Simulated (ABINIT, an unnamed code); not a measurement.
# CaC2 (C2/m): changed settings of a GW run in ABINIT

Aim: change inputs of a GW run on CaC2 (C2/m) and see what moves.

Calculated with ABINIT 10.8.3; LDA and many-body steps on it, plane waves.

Most raw output is cut from this account.

## Step 1: Set-up

The structure is monoclinic, space group C2/m (No. 12). The conventional cell has a = 7.158 Å, b = 3.831 Å, c = 7.416 Å, α = 90.00°, β = 106.97°, γ = 90.00°. Nearest to Ca lie 9 C at 2.57 to 2.92 Å. Nearest to C lie 1 C at 1.25 Å and 4 Ca at 2.61 to 2.77 Å. C has 1 C at 1.25 Å and 5 Ca at 2.57 to 2.92 Å nearest. Farther neighbours are not listed.

The cell and positions are those that the Materials Project relaxed with its own functionals (PBE, PBE+U or r2SCAN), kept fixed.

## Step 2: Screening, 4×4×2 mesh, 136 bands, screening to 141.5 eV

This step: ABINIT 10.8.3; RPA screening on LDA, plane waves, norm-conserving pseudopotentials.

The RPA dielectric matrix is built and inverted for each q.

Contents of run.abi:

```
acell 3*1.0 Angstrom
rprim 
  3.578898933300 -1.915293625000 -0.000000000000
  3.578898933300 1.915293625000 0.000000000000
  -2.164249283300 0.000000000000 7.092929654600
ntypat 2
znucl 20 6
natom 6
typat 1 1 2 2 2 2
xred 
  0.797409330000 0.797409330000 0.753510350000
  0.202590670000 0.202590670000 0.246489650000
  0.079222430000 0.079222430000 0.564307530000
  0.920777570000 0.920777570000 0.435692470000
  0.451857890000 0.451857890000 0.058250210000
  0.548142110000 0.548142110000 0.941749790000
pp_dirpath "pseudos"
pseudos "Ca.upf, C.upf"
ecut 37
ngkpt 4 4 2
nshiftk 1
shiftk 0 0 0
kptopt 1
chksymbreak 0
istwfk *1
occopt 1
irdwfk 1
optdriver 3
nband 136
ecuteps 5.2
inclvkb 2
awtr 1
symchi 1
indata_prefix "in"
outdata_prefix "out"
tmpdata_prefix "tmp"
```

Started as:

```
OMP_NUM_THREADS=1 mpirun -n 4 abinit run.abi > log
```

The job ended after 2.7 min (4 MPI ranks of Arm Neoverse V1, shared host; peak memory 2.4 GiB; 11 min of CPU time).

Numbers from this step:

- ε∞ with local fields, on this mesh, along the program's q direction: 3.887
- the same without local fields: 4.789
- plasma frequency: 22.59 eV
- plane waves in the screening matrix: 361

Local fields lower ε∞ by 19 %. On a Γ-centred mesh this coarse the value itself is usually too large, while a short band sum pulls it down.

## Step 3: Base

The self-energy is evaluated for the states that the input lists, and the levels follow from it, in one-shot runs by the linearised quasiparticle equation.

This step: G0W0 on LDA, plane waves, norm-conserving pseudopotentials.

run.abi, as its differences from that of step 2:

```diff
@@ -27,8 +27,19 @@
 irdwfk 1
-optdriver 3
+optdriver 4
 nband 136
+gwcalctyp 0
+ecutsigx 37
+symsigma 1
+nkptgw 3
+kptgw 
+  0.5000000000 0.5000000000 0.5000000000
+  0.5000000000 0.0000000000 0.5000000000
+  0.0000000000 0.0000000000 0.0000000000
+bdgw 
+  17 20
+  17 20
+  17 20
 ecuteps 5.2
-inclvkb 2
-awtr 1
-symchi 1
+irdscr 1
+ppmodel 1
 indata_prefix "in"
```

The job ended after 46 s (4 MPI ranks; peak memory 2.2 GiB; 3.1 min of CPU time).

Numbers from this step:

```
G0W0 gap on the points computed              : 4.171 eV
starting gap on the mesh                     : 2.180 eV
k of the valence top                         : 0.5, 0.5, 0.5
k of the conduction bottom                   : 0.5, 0, 0.5
Z at the valence top                         : 0.775
Z at the conduction bottom                   : 0.82
least direct G0W0 gap on the computed points : 4.669 eV
```

The gap on the mesh goes from 2.18 eV to 4.17 eV, a correction of +1.99 eV.

## Step 4: More bands than the file holds

run.abi, as its differences from that of step 3:

```diff
@@ -28,3 +28,3 @@
 optdriver 4
-nband 136
+nband 924
 gwcalctyp 0
```

Run time: 2.3 s. Hardware: 4 MPI ranks; peak memory 0.05 GiB.

The run stopped with an error after 2.3 s.

The program's words: Number of bands stored WFK file is less than required. WFK mband: 338, self-energy nband: 924

The fault put into this input: more bands than the file holds.

## Step 5: The runs together

Times are wall times on 4 MPI ranks of Arm Neoverse V1, shared host, good to a factor of about two. A run's time includes the screening step that it read.

```tsv
run	mesh	bands	screening cutoff (eV)	DFT gap (eV)	gap on the mesh (eV)	direct (eV)	ε∞ used	time
base	4×4×2	136	141.5	2.180	4.171	4.669	3.89	3.5 min
```

## Step 6: Outcome

```json
{
 "base": "4.171 eV",
 "known limits": "not at the basis limit; coarse k mesh"
}
```

**Reading.** Bands and cutoff are finite, so the gap is not at the basis limit. The miss can reach some tenths of an eV and take either sign; the mesh is an error of its own. In the G0W0 run levels were corrected at 3 k points alone, so a gap called «on the mesh» is the least over those, and an edge elsewhere would be missed. A denser mesh or path gives a starting gap of 2.11 eV: the GW mesh misses a band edge, so its gaps are not the fundamental one. The 4×4×2 mesh is coarse for this cell, which bears on the long-range parts of exchange and screening.

[Paths, hosts, dates, memory and timing lines, banners, echoed tables and standing remarks are left out of the program output.]

[Logs are printed without paths, hosts, clocks, repeated set-up lines and the standing remarks that a program may print on its own settings, such as how far it seeks lower states.]

[Runs of the session that timed out or met a known fault of the program may be left out.]

[Hosts, paths, dates, database ids (printed as entryN), source tags and the programs' standing remarks are cut or masked in the printed files.]

[G0W0 gaps are taken among the corrected bands and points alone; a level outside them can change the order at an edge.]

[Where the unnamed code stands beside ABINIT at settings called matched, ABINIT's density can come from a denser mesh and the files from another edition; pairs whose starting gaps differed by over 0.03 eV were left out, so agreement reads better than it is.]
